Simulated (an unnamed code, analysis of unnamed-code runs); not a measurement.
# V_Al in AlP (F-43m), charge −2

Aim: the structure, spin and electronic states of V_Al in AlP (F-43m) with charge −2. The model is a cell of 64 host atoms with 1 Al taken out.

Method: plane-wave PAW DFT, PBE; relaxation and single points of a defect supercell at fixed charge in a uniform background, in the unnamed code.

## 1. Starting point

The cell holds 63 atoms: 31 Al and 32 P. Its edges and angles: a = 11.014 Å, b = 11.014 Å, c = 11.014 Å, α = 90.0°, β = 90.0°, γ = 90.0°. It derives from AlP (space group F-43m). Nearest the centre at fractional (0.500, 0.500, 0.500): P8 at 2.38 Å, P31 at 2.38 Å, P53 at 2.38 Å, P46 at 2.38 Å, Al27 at 3.89 Å, Al28 at 3.89 Å, Al19 at 3.89 Å, Al12 at 3.89 Å. The cell carries charge −2.

Coordinates:

```xyz
63
Lattice="11.0145 0.0000 0.0000 0.0000 0.0000 -11.0145 0.0000 11.0145 0.0000" Properties=species:S:1:pos:R:3 pbc="T T T"
Al    0.0000    0.0000    0.0000
Al    0.0000    2.7536   -2.7536
Al    2.7536    2.7536    0.0000
Al    2.7536    0.0000   -2.7536
P     1.3768    4.1304   -1.3768
P     1.3768    1.3768   -4.1304
P     4.1304    1.3768   -1.3768
P     4.1304    4.1304   -4.1304
Al    0.0000    5.5072    0.0000
Al    0.0000    8.2608   -2.7536
Al    2.7536    8.2608    0.0000
Al    2.7536    5.5072   -2.7536
P     1.3768    9.6376   -1.3768
P     1.3768    6.8840   -4.1304
P     4.1304    6.8840   -1.3768
P     4.1304    9.6376   -4.1304
Al    0.0000    0.0000   -5.5072
Al    0.0000    2.7536   -8.2608
Al    2.7536    2.7536   -5.5072
Al    2.7536    0.0000   -8.2608
P     1.3768    4.1304   -6.8840
P     1.3768    1.3768   -9.6376
P     4.1304    1.3768   -6.8840
P     4.1304    4.1304   -9.6376
Al    0.0000    5.5072   -5.5072
Al    0.0000    8.2608   -8.2608
Al    2.7536    8.2608   -5.5072
Al    2.7536    5.5072   -8.2608
P     1.3768    9.6376   -6.8840
P     1.3768    6.8840   -9.6376
P     4.1304    6.8840   -6.8840
P     4.1304    9.6376   -9.6376
Al    5.5072    0.0000    0.0000
Al    5.5072    2.7536   -2.7536
Al    8.2608    2.7536    0.0000
Al    8.2608    0.0000   -2.7536
P     6.8840    4.1304   -1.3768
P     6.8840    1.3768   -4.1304
P     9.6376    1.3768   -1.3768
P     9.6376    4.1304   -4.1304
Al    5.5072    5.5072    0.0000
Al    5.5072    8.2608   -2.7536
Al    8.2608    8.2608    0.0000
Al    8.2608    5.5072   -2.7536
P     6.8840    9.6376   -1.3768
P     6.8840    6.8840   -4.1304
P     9.6376    6.8840   -1.3768
P     9.6376    9.6376   -4.1304
Al    5.5072    0.0000   -5.5072
Al    5.5072    2.7536   -8.2608
Al    8.2608    2.7536   -5.5072
Al    8.2608    0.0000   -8.2608
P     6.8840    4.1304   -6.8840
P     6.8840    1.3768   -9.6376
P     9.6376    1.3768   -6.8840
P     9.6376    4.1304   -9.6376
Al    5.5072    8.2608   -8.2608
Al    8.2608    8.2608   -5.5072
Al    8.2608    5.5072   -8.2608
P     6.8840    9.6376   -6.8840
P     6.8840    6.8840   -9.6376
P     9.6376    6.8840   -6.8840
P     9.6376    9.6376   -9.6376
```

Screening for the image-charge correction: ε∞ = 8.12, ε0 = 10.38, from a response run on this crystal (DFPT, PBE) at that run's own cell.

The cell's shortest repeat is 11.0 Å.

The run is spin-polarised, with the moment locked to 1 μB.

## 2. Relaxation, PBE

Random displacements of about 0.05 Å break the site symmetry at the start, so that the relaxation can reach a distorted minimum if there is one. Forces are taken at the zone centre alone. The cell holds 2 electrons more than the neutral one, with a uniform background that keeps it neutral on the whole. The electron count is odd, so at least one spin is unpaired; this run locks the moment at 1 μB.

The input, qm2_M1.relax_smeared/input.yaml:

```yaml
crystal:
  lattice:
    - [5.50722538, 0.0, 0.0]
    - [0.0, 0.0, -5.50722538]
    - [0.0, 5.50722538, 0.0]
  atoms:
    - { symbol: Al, position: [0.0, 0.0, 0.0] }
    - { symbol: Al, position: [0.0, 0.5, 0.5] }
    - { symbol: Al, position: [0.5, 0.0, 0.5] }
    - { symbol: Al, position: [0.5, 0.5, 0.0] }
    - { symbol: P, position: [0.25, 0.25, 0.75] }
    - { symbol: P, position: [0.25, 0.75, 0.25] }
    - { symbol: P, position: [0.75, 0.25, 0.25] }
    - { symbol: P, position: [0.75, 0.75, 0.75] }
  supercell: [2, 2, 2]
  defects: [{ vacancy: 56 }]
total_charge: -2
basis:
  ecutwfc: 420
  xc_grid: 2
hamiltonian:
  xc: pbe
kpoints:
  mp_grid: { grid: [1, 1, 1] }
magnetization:
  spin_polarized: true
  initial_magnetization: 1
  spin_locking: { lock_magnetization: hard }
scf:
  occupations: { method: fermi_dirac, width: 0.01 }
  max_iter: 100
output:
  forces: true
  charged_corrections: { epsilon: 8.12, static_epsilon: 10.38 }
relax:
  f_tol: 0.01
  max_steps: 80
  random_displacement: { amplitude: 0.05, seed: 2786 }
checkpoint:
  write: "../qm2_M1.relax_smeared.run"
  compress: false
  write_wavefunctions: true
  write_every: 100000
```

On the command line:

```console
$ dft run input.yaml --threads 4 --pin off --max-ram 7536MiB --backend cpu --events-out ev --progress --plain --runs-dir out
```

Numbers of over 12 decimals in the logs are rounded to 6 here.

Log:

```text
[... repeated set-up lines and file paths are left out, and long positions are rounded to six places ...]
Engine: dft, aarch64-unknown-linux-gnu
Pseudopotentials: kind: paw
Pseudopotential: Al, paw, valence charge 3, recommended cutoff 420 eV (normal), Al.paw
Pseudopotential: P, paw, valence charge 5, recommended cutoff 420 eV (normal), P.paw
Functional definition: PBE
  parameter kappa = 0.804
  parameter beta = 0.066725
  exchange = pbe_x(kappa = kappa, mu = beta*pi^2/3)
  correlation = pbe_c(beta = beta)
Crystal: 63 atoms, lattice volume = 1336.253 Å³
Basis set: ecut = 420 eV, 26001 PW (Γ), exchange–correlation on 150×150×150 points (8 copies of the dense FFT grid, shifted against one another)
Bands: 191, of which v1, the nominal top of the filled ones, is band 128 counted from 1 (127 counted from 0)
Symmetry: 1 space group operations
k-points: 1
Non-local potential: Al, projectors of the file, l = 0: 2, l = 1: 2, l = 2: 1
Non-local potential: P, projectors of the file, l = 0: 2, l = 1: 2, l = 2: 2
PAW form: soft (Blöchl's): semilocal exchange-correlation on the pseudo side does not see the compensation charge
PAW one-centre angular grid: Al, 110 points (default); XC on 64 Gauss nodes
PAW one-centre angular grid: P, 110 points (default); XC on 64 Gauss nodes
Initial density: superposition of atomic densities (chi_scale 0.1, normalization cell)
Starting moments: Σ|m| = 1 μB on 63 of 63 sites
Initial wavefunctions: pseudopotential atomic-orbital guess
Functional: x = pbe(κ = 0.804, μ = 0.219515), c = pbe(β = 0.066725)
SCF iter   1: F=—  HF=-40875.913775 eV  |F-HF|=—  |Δ(HF+E_count)|=         —  Δρ=2.31e-2 (↑2.31e-2 ↓2.28e-2)  dr2=4.09e1  dr2_m=3.39e-2  M=1.000 μB ∫|m|=1.002 μB  β_m=0.30  ethr=3.10e-3  ⟨swp⟩=8.0  Hψ=2163  notcnv=0  defer=69
preconditioner: auto → Resta (q_TF=auto, 2.070 Å⁻¹)  ε∞=4.5  [insulator: Δε(μ)=0.022 eV  Ē_g=8.681 eV  σ=0.010 eV  W_gap=0.51  n_scr=202 (ndim 8)  ℏωp=16.2 eV  f_vac=0.000  D(μ)=37.98/eV (n_scr^D=250)  ε∞_Penn≈4.5]
spin=Collinear: Resta preconditioning applied to the charge; magnetization (m = ρ↑ − ρ↓) channel mixes plain (no charge-response kernel on spin).
SCF iter   2: F=—  HF=-40869.661228 eV  |F-HF|=—  |Δ(HF+E_count)|=    6.25e0  Δρ=1.64e-2 (↑1.64e-2 ↓1.63e-2)  dr2=1.88e1  dr2_m=2.50e-2  M=1.000 μB ∫|m|=1.009 μB  β_m=0.61  ethr=3.10e-3  ⟨swp⟩=3.0  Hψ=706  notcnv=0  defer=114
SCF iter   3: F=—  HF=-40865.264121 eV  |F-HF|=—  |Δ(HF+E_count)|=    4.40e0  Δρ=6.67e-3 (↑3.61e-3 ↓6.67e-3)  dr2=2.01e0  dr2_m=8.92e-2  M=1.000 μB ∫|m|=1.146 μB  β_m=0.61  ethr=3.10e-3  ⟨swp⟩=3.0  Hψ=548  notcnv=0  defer=114
SCF iter   4: F=—  HF=-40865.171108 eV  |F-HF|=—  |Δ(HF+E_count)|=   9.30e-2  Δρ=2.16e-3 (↑1.80e-3 ↓2.16e-3)  dr2=3.12e-1  dr2_m=4.94e-3  M=1.000 μB ∫|m|=1.085 μB  β_m=0.80  ethr=7.89e-4  ⟨swp⟩=2.0  Hψ=458  notcnv=0  defer=114
SCF iter   5: F=—  HF=-40865.237614 eV  |F-HF|=—  |Δ(HF+E_count)|=   6.65e-2  Δρ=2.44e-3 (↑5.10e-4 ↓2.44e-3)  dr2=3.37e-1  dr2_m=1.63e-2  M=1.000 μB ∫|m|=1.114 μB  β_m=0.67  ethr=1.22e-4  ⟨swp⟩=2.5  Hψ=480  notcnv=0  defer=114
SCF iter   6: F=—  HF=-40865.231835 eV  |F-HF|=—  |Δ(HF+E_count)|=   5.78e-3  Δρ=1.04e-3 (↑3.85e-4 ↓1.04e-3)  dr2=7.89e-2  dr2_m=2.93e-3  M=1.000 μB ∫|m|=1.100 μB  β_m=0.69  ethr=1.22e-4  ⟨swp⟩=2.0  Hψ=284  notcnv=0  defer=114
SCF iter   7: F=—  HF=-40865.237147 eV  |F-HF|=—  |Δ(HF+E_count)|=   5.31e-3  Δρ=6.95e-4 (↑2.28e-4 ↓6.95e-4)  dr2=3.64e-2  dr2_m=1.33e-3  M=1.000 μB ∫|m|=1.099 μB  β_m=0.66  ethr=3.09e-5  ⟨swp⟩=2.0  Hψ=295  notcnv=0  defer=114
SCF iter   8: F=—  HF=-40865.238236 eV  |F-HF|=—  |Δ(HF+E_count)|=   1.09e-3  Δρ=1.47e-4 (↑1.01e-4 ↓1.47e-4)  dr2=4.61e-3  dr2_m=3.83e-5  M=1.000 μB ∫|m|=1.100 μB  β_m=0.83  ethr=1.43e-5  ⟨swp⟩=2.5  Hψ=309  notcnv=0  defer=114
SCF iter   9: F=—  HF=-40865.238083 eV  |F-HF|=—  |Δ(HF+E_count)|=   1.54e-4  Δρ=2.51e-4 (↑3.90e-5 ↓2.51e-4)  dr2=3.77e-3  dr2_m=1.91e-4  M=1.000 μB ∫|m|=1.100 μB  β_m=0.92  ethr=1.81e-6  ⟨swp⟩=2.5  Hψ=422  notcnv=0  defer=114
SCF iter  10: F=—  HF=-40865.238045 eV  |F-HF|=—  |Δ(HF+E_count)|=   3.74e-5  Δρ=1.93e-4 (↑1.78e-5 ↓1.93e-4)  dr2=1.81e-3  dr2_m=1.15e-4  M=1.000 μB ∫|m|=1.099 μB  β_m=0.96  ethr=1.48e-6  ⟨swp⟩=2.0  Hψ=378  notcnv=0  defer=114
SCF iter  11: F=—  HF=-40865.237412 eV  |F-HF|=—  |Δ(HF+E_count)|=   6.33e-4  Δρ=1.35e-4 (↑1.04e-5 ↓1.35e-4)  dr2=1.02e-3  dr2_m=5.38e-5  M=1.000 μB ∫|m|=1.099 μB  β_m=0.98  ethr=7.10e-7  ⟨swp⟩=1.5  Hψ=383  notcnv=0  defer=114
SCF iter  12: F=—  HF=-40865.237383 eV  |F-HF|=—  |Δ(HF+E_count)|=   2.94e-5  Δρ=2.40e-5 (↑4.25e-6 ↓2.40e-5)  dr2=4.03e-5  dr2_m=1.70e-6  M=1.000 μB ∫|m|=1.099 μB  β_m=0.98  ethr=3.98e-7  ⟨swp⟩=1.5  Hψ=271  notcnv=0  defer=114
SCF iter  13: F=—  HF=-40865.237381 eV  |F-HF|=—  |Δ(HF+E_count)|=   2.05e-6  Δρ=8.13e-6 (↑1.62e-6 ↓8.13e-6)  dr2=5.45e-6  dr2_m=1.74e-7  M=1.000 μB ∫|m|=1.099 μB  β_m=0.99  ethr=1.58e-8  ⟨swp⟩=2.0  Hψ=366  notcnv=0  defer=114
SCF iter  14: F=—  HF=-40865.237381 eV  |F-HF|=—  |Δ(HF+E_count)|=   2.14e-7  Δρ=1.38e-5 (↑7.46e-7 ↓1.38e-5)  dr2=9.83e-6  dr2_m=5.80e-7  M=1.000 μB ∫|m|=1.099 μB  β_m=0.74  ethr=9.80e-10  ⟨swp⟩=4.0  Hψ=933  notcnv=0
SCF iter  15: F=—  HF=-40865.237381 eV  |F-HF|=—  |Δ(HF+E_count)|=   1.71e-7  Δρ=8.05e-6 (↑4.37e-7 ↓8.05e-6)  dr2=3.46e-6  dr2_m=2.01e-7  M=1.000 μB ∫|m|=1.099 μB  β_m=0.87  ethr=2.14e-9  ⟨swp⟩=1.5  Hψ=269  notcnv=0  defer=114
SCF iter  16: F=—  HF=-40865.237381 eV  |F-HF|=—  |Δ(HF+E_count)|=   5.61e-8  Δρ=3.08e-6 (↑2.81e-7 ↓3.08e-6)  dr2=5.27e-7  dr2_m=2.95e-8  M=1.000 μB ∫|m|=1.099 μB  β_m=0.93  ethr=9.80e-10  ⟨swp⟩=3.5  Hψ=617  notcnv=0
SCF iter  17: F=-40865.237381 eV  HF=-40865.237381 eV  |F-HF|=8.77e-9  |Δ(HF+E_count)|=   1.46e-8  Δρ=2.73e-7 (↑1.20e-7 ↓2.73e-7)  dr2=1.12e-8  dr2_m=1.58e-10  M=1.000 μB ∫|m|=1.099 μB  ethr=2.07e-10  ⟨swp⟩=2.5  Hψ=643  notcnv=0
SCF 1 converged in 17 iterations: F = -40865.237381 eV  dr2 = 1.12e-8
  greatest PAW one-centre occupation: 0.796 electrons in one spin orbital (limit 2), on the P atom at site 52 (counted from 0), in its partial waves of l = 0
relax step   1: F+E_penalty+E_count = -40865.23738072 eV  Δ(F+E_penalty+E_count) = +0.000e0 eV  max|allowed force component| = 1.094e0 eV/Å  Δτ_max = 0.0000 Å  (17 SCF iters, dr2 threshold 2.50e-6 eV, accepted)
[... the SCF cycles and remarks between the steps are left out from here to the last step ...]
relax step   2: F+E_penalty+E_count = -40866.23818932 eV  Δ(F+E_penalty+E_count) = -1.001e0 eV  max|allowed force component| = 3.233e-1 eV/Å  Δτ_max = 0.1111 Å  (13 SCF iters, dr2 threshold 7.48e-5 eV, accepted)
relax step   3: F+E_penalty+E_count = -40866.33292874 eV  Δ(F+E_penalty+E_count) = -9.474e-2 eV  max|allowed force component| = 3.494e-2 eV/Å  Δτ_max = 0.0468 Å  (11 SCF iters, dr2 threshold 6.53e-6 eV, accepted)
relax step   4: F+E_penalty+E_count = -40866.33401003 eV  Δ(F+E_penalty+E_count) = -1.081e-3 eV  max|allowed force component| = 9.349e-3 eV/Å  Δτ_max = 0.0057 Å  (10 SCF iters, accepted)
relax step   5: F+E_penalty+E_count = -40866.33409961 eV  Δ(F+E_penalty+E_count) = -8.959e-5 eV  max|allowed force component| = 4.673e-3 eV/Å  Δτ_max = 0.0016 Å  (10 SCF iters, accepted)
SCF iter   1: F=—  HF=-40866.334749 eV  |F-HF|=—  |Δ(HF+E_count)|=         —  Δρ=1.11e-4 (↑2.37e-5 ↓1.11e-4)  dr2=6.28e-4  dr2_m=3.70e-5  M=1.000 μB ∫|m|=1.104 μB  β_m=0.30  ethr=1.31e-6  ⟨swp⟩=4.5  Hψ=773  notcnv=0  defer=114
SCF iter   2: F=—  HF=-40866.334774 eV  |F-HF|=—  |Δ(HF+E_count)|=   2.52e-5  Δρ=1.38e-4 (↑2.00e-5 ↓1.38e-4)  dr2=1.16e-3  dr2_m=5.23e-5  M=1.000 μB ∫|m|=1.104 μB  β_m=0.22  ethr=2.46e-7  ⟨swp⟩=1.5  Hψ=443  notcnv=0  defer=114
SCF iter   3: F=—  HF=-40866.334736 eV  |F-HF|=—  |Δ(HF+E_count)|=   3.85e-5  Δρ=2.35e-5 (↑1.76e-5 ↓2.35e-5)  dr2=2.13e-5  dr2_m=1.10e-6  M=1.000 μB ∫|m|=1.104 μB  β_m=0.46  ethr=2.46e-7  ⟨swp⟩=2.0  Hψ=272  notcnv=0  defer=114
SCF iter   4: F=—  HF=-40866.334127 eV  |F-HF|=—  |Δ(HF+E_count)|=   6.09e-4  Δρ=2.09e-5 (↑4.53e-6 ↓2.09e-5)  dr2=2.39e-5  dr2_m=1.29e-6  M=1.000 μB ∫|m|=1.104 μB  β_m=0.46  ethr=8.37e-9  ⟨swp⟩=2.5  Hψ=444  notcnv=0  defer=114
SCF iter   5: F=—  HF=-40866.334126 eV  |F-HF|=—  |Δ(HF+E_count)|=   3.08e-7  Δρ=1.86e-5 (↑1.90e-6 ↓1.86e-5)  dr2=1.95e-5  dr2_m=1.03e-6  M=1.000 μB ∫|m|=1.104 μB  β_m=0.31  ethr=8.37e-9  ⟨swp⟩=2.0  Hψ=304  notcnv=0  defer=114
SCF iter   6: F=—  HF=-40866.334126 eV  |F-HF|=—  |Δ(HF+E_count)|=   5.04e-7  Δρ=3.66e-6 (↑1.81e-6 ↓3.66e-6)  dr2=8.98e-7  dr2_m=4.28e-8  M=1.000 μB ∫|m|=1.104 μB  β_m=0.52  ethr=7.64e-9  ⟨swp⟩=1.5  Hψ=269  notcnv=0  defer=114
SCF iter   7: F=—  HF=-40866.334126 eV  |F-HF|=—  |Δ(HF+E_count)|=   7.44e-9  Δρ=2.00e-6 (↑8.21e-7 ↓2.00e-6)  dr2=2.46e-7  dr2_m=1.12e-8  M=1.000 μB ∫|m|=1.104 μB  β_m=0.64  ethr=3.52e-10  ⟨swp⟩=2.5  Hψ=421  notcnv=0  defer=114
SCF iter   8: F=—  HF=-40866.334126 eV  |F-HF|=—  |Δ(HF+E_count)|=   2.28e-8  Δρ=1.75e-6 (↑2.87e-7 ↓1.75e-6)  dr2=1.58e-7  dr2_m=1.02e-8  M=1.000 μB ∫|m|=1.104 μB  β_m=0.82  ethr=3.92e-11  ⟨swp⟩=4.0  Hψ=975  notcnv=0
iter 9 did not close the SCF: its close was put off for a magnetic moment that had not settled (scf_convergence_deferred on its scf_iter line)
SCF iter   9: F=-40866.334126 eV  HF=-40866.334126 eV  |F-HF|=2.90e-8  |Δ(HF+E_count)|=  1.31e-10  Δρ=8.41e-7 (↑1.11e-7 ↓8.41e-7)  dr2=3.84e-8  dr2_m=2.26e-9  M=1.000 μB ∫|m|=1.104 μB  β_m=0.80  ethr=3.92e-11  ⟨swp⟩=2.5  Hψ=860  notcnv=0
SCF iter  10: F=-40866.334126 eV  HF=-40866.334126 eV  |F-HF|=3.67e-9  |Δ(HF+E_count)|=  5.97e-10  Δρ=2.81e-7 (↑5.49e-8 ↓2.81e-7)  dr2=4.72e-9  dr2_m=2.31e-10  M=1.000 μB ∫|m|=1.104 μB  ethr=1.51e-11  ⟨swp⟩=1.5  Hψ=689  notcnv=0
SCF 6 converged in 10 iterations: F = -40866.334126 eV  dr2 = 4.72e-9
relax step   6: F+E_penalty+E_count = -40866.33412602 eV  Δ(F+E_penalty+E_count) = -2.640e-5 eV  max|allowed force component| = 2.493e-3 eV/Å  Δτ_max = 0.0015 Å  (10 SCF iters, accepted)
NSCF: frozen V_eff on 1 k-points
the band table was solved once a step of the walk had ended and its energy, with any forces and stress, was formed, with the checks that follow a solve (2403 applications of the Hamiltonian). They found nothing against the state; [...]
SCF converged after 10 iterations
Stability checked in part: among states of this total moment the steps that led to this state did not find it unstable. No probe was made; neither looks for a lower state of another moment (fixed_total_moment; see scf.lower_state_search)
Magnetization: 1.0000 μB (128.0000 up, 127.0000 down)
Absolute magnetization: 1.1074 μB (∫|ρ↑−ρ↓|, with the PAW one-centre terms)
Spin contamination: 0.0024 ħ² per cell (⟨S²⟩ above its minimum at these occupations)
Per-site moments (μB) at R_I (Å): [(0.000105042, 0.984575), (-0.000214439, 0.983613), (-0.000130292, 0.982214), [... 60 left out ...]
Free energy (F): -40866.334126 eV
Harris-Foulkes:  -40866.334126 eV  (|F-HF|=3.67e-9)
Internal energy: -40866.326296 eV  (E = F + TS)
E sigma→0 (E₀):  -40866.330211 eV
Entropy (-TS):   -0.007830 eV (-0.124 meV/atom)
Fermi energy:    5.321735 (↑ 5.716814, ↓ 5.321735) eV
--- Per-component energies (eV) ---
  E_band       = 91.329552
  E_kinetic    = 2984.437945
  E_local      = -2748.711269  (includes V_loc(G=0)·N_el)
  E_nonlocal   = 1414.174928
  E_hartree    = 831.166101
  E_xc         = -3216.771761
  E_vxc        = -2862.200110  (∫ρ·V_xc dr)
  E_paw        = -32712.384234  (= ΣΔE_a)
  E_vpaw       = -358.704182  (= ΣTr[D̂ρ^β])
  E_aug_tail   = 0.000030  (compensation charges beyond the density's cutoff)
  E_ewald      = -7418.238037
  E_smearing   = -0.007830  (= −TS)
  E_closure    = 0.000000  (closes the sum)
  E_deformation_potential = -23.228693  (in the stress; not in F)
  Σ components = -40866.334126   (vs F -40866.334126, Δ=0.00e0)
--- Forces (eV/Å), atoms counted from 1 ---
  atom   1  Al     0.00025754     0.00016282    -0.00047078
  atom   2  Al    -0.00021335    -0.00032947    -0.00012330
  [... 5 atoms left out ...]
  atom   8  P      0.00026336     0.00011527    -0.00223503
  [... 3 atoms left out ...]
  atom  12  Al     0.00058434    -0.00060666     0.00027676
  [... 6 atoms left out ...]
  atom  19  Al     0.00023004    -0.00019796     0.00249277
  [... 7 atoms left out ...]
  atom  27  Al    -0.00067649     0.00033150     0.00213138
  atom  28  Al    -0.00008881    -0.00168408    -0.00009387
  [... 2 atoms left out ...]
  atom  31  P     -0.00014934     0.00063383    -0.00102194
  [... 12 atoms left out ...]
  atom  44  Al    -0.00112480     0.00123729    -0.00048059
  [... 1 atom left out ...]
  atom  46  P     -0.00146403    -0.00086033    -0.00135807
  [... 3 atoms left out ...]
  atom  50  Al    -0.00073747    -0.00076437    -0.00158038
  [... 2 atoms left out ...]
  atom  53  P      0.00005259     0.00027473     0.00062640
  [... 10 atoms left out ...]
  max |Σ_I F_I| component: 5.99e-6 eV/Å
--- Charged-cell corrections in eV (Makov–Payne, q = -2.000 e, ε = 10.380) ---
  F (periodic)     = -40866.334126  (uncorrected; the corrections below are reported, never added to it)
  E_corr1          = +0.714704  (monopole, q²α_M/2εL)
  F Makov-Payne    = -40865.619422  (F + E_corr1; no measured alignment; for a localised charge, not one spread in a band: unchecked)
  no potential alignment in this run, which stands beside a crystal: run the host's input off dft write-host-input, and read the two finished runs by dft place-levels (neither reads a slab, a wire or a sheet, whose cell leaves a vacuum)
--- Band table (eV) ---
  k-point 0 ↑: bands = ["-6.6882", "-5.8666", "-5.8657", "-5.8362", [... 183 left out ...] "10.6449", "10.6449", "10.6564", "10.6565"]
  k-point 0 ↓: bands = ["-6.6784", "-5.8608", "-5.8558", "-5.8250", [... 183 left out ...] "10.6488", "10.6488", "10.6619", "10.6628"]
--- Relaxed structure (6 steps of the walk, 6 accepted, 0 SCFs on fresh bases) ---
  F+E_penalty+E_count = -40866.33412602 eV   max|allowed force component| = 2.493e-3 eV/Å
  atoms:
    - { symbol: Al, position: [-0.000408, 0.000301, 0.000215] }
    - { symbol: Al, position: [-0.000758, 0.251644, 0.251548] }
    [... 5 atoms left out ...]
    - { symbol: P, position: [0.379654, 0.376704, 0.377021] }
    [... 3 atoms left out ...]
    - { symbol: Al, position: [0.254418, 0.253974, 0.496676] }
    [... 6 atoms left out ...]
    - { symbol: Al, position: [0.254723, 0.496802, 0.254154] }
    [... 7 atoms left out ...]
    - { symbol: Al, position: [0.254758, 0.504727, 0.746303] }
    - { symbol: Al, position: [0.254992, 0.746217, 0.504596] }
    [... 2 atoms left out ...]
    - { symbol: P, position: [0.380474, 0.622440, 0.622642] }
    [... 12 atoms left out ...]
    - { symbol: Al, position: [0.744802, 0.253931, 0.503756] }
    [... 1 atom left out ...]
    - { symbol: P, position: [0.619594, 0.376672, 0.623412] }
    [... 3 atoms left out ...]
    - { symbol: Al, position: [0.504248, 0.748108, 0.252450] }
    [... 2 atoms left out ...]
    - { symbol: P, position: [0.618866, 0.622557, 0.377639] }
    [... 10 atoms left out ...]
```

It took 73 s on 4 threads of Arm Neoverse V2, shared host; peak memory 1.7 GiB; 4.7 min of CPU time.

Step by step:

```
step  energy less that of the first step (eV)  largest force component (eV/Å)
   1                                   0.0000                          1.0939
   2                                  -1.0008                          0.3233
   3                                  -1.0955                          0.0349
   4                                  -1.0966                          0.0093
   5                                  -1.0967                          0.0047
   6                                  -1.0967                          0.0025
```

The atoms that moved most (Å, from the sites as typed, ahead of the random displacement, the mean shift of all atoms taken out):

```
atom      dx      dy      dz  length
Al28   0.059   0.048   0.044   0.089
Al59  -0.059  -0.047   0.044   0.087
Al27   0.057  -0.043  -0.049   0.087
Al51  -0.056   0.043  -0.048   0.085
Al58  -0.057  -0.043   0.038   0.081
Al19   0.056   0.043   0.038   0.081
Al12   0.053  -0.039  -0.041   0.078
 P31   0.065  -0.028   0.031   0.077
```

The largest force component ends at 0.0025 eV/Å, within the tolerance of 0.01 eV/Å. The energy fell by 1.10 eV, counted from the randomly displaced start.

Neighbours of the ideal centre at the end:

```
atom  distance (Å)
 P53         2.314
 P31         2.319
 P46         2.330
  P8         2.332
Al51         3.820
Al59         3.820
Al58         3.822
Al44         3.823
Al19         3.825
Al28         3.826
Al27         3.829
Al12         3.829
Al50         3.861
Al34         3.863
Al57         3.864
Al42         3.866
```

[end of part 1 of 2]

[Logs are printed without paths, hosts, clocks, repeated set-up lines and the standing remarks that a program may print on its own settings, such as how far it seeks lower states.]

[Hosts, paths, dates, database ids (printed as entryN), source tags and the programs' standing remarks are cut or masked in the printed files.]

[A defect's name tells the site on which it was built; relaxed atoms can leave that site.]

[For some hosts the program warned that the k-mesh of the response run may be too coarse for force constants and the static dielectric constant; such warnings are not shown here.]
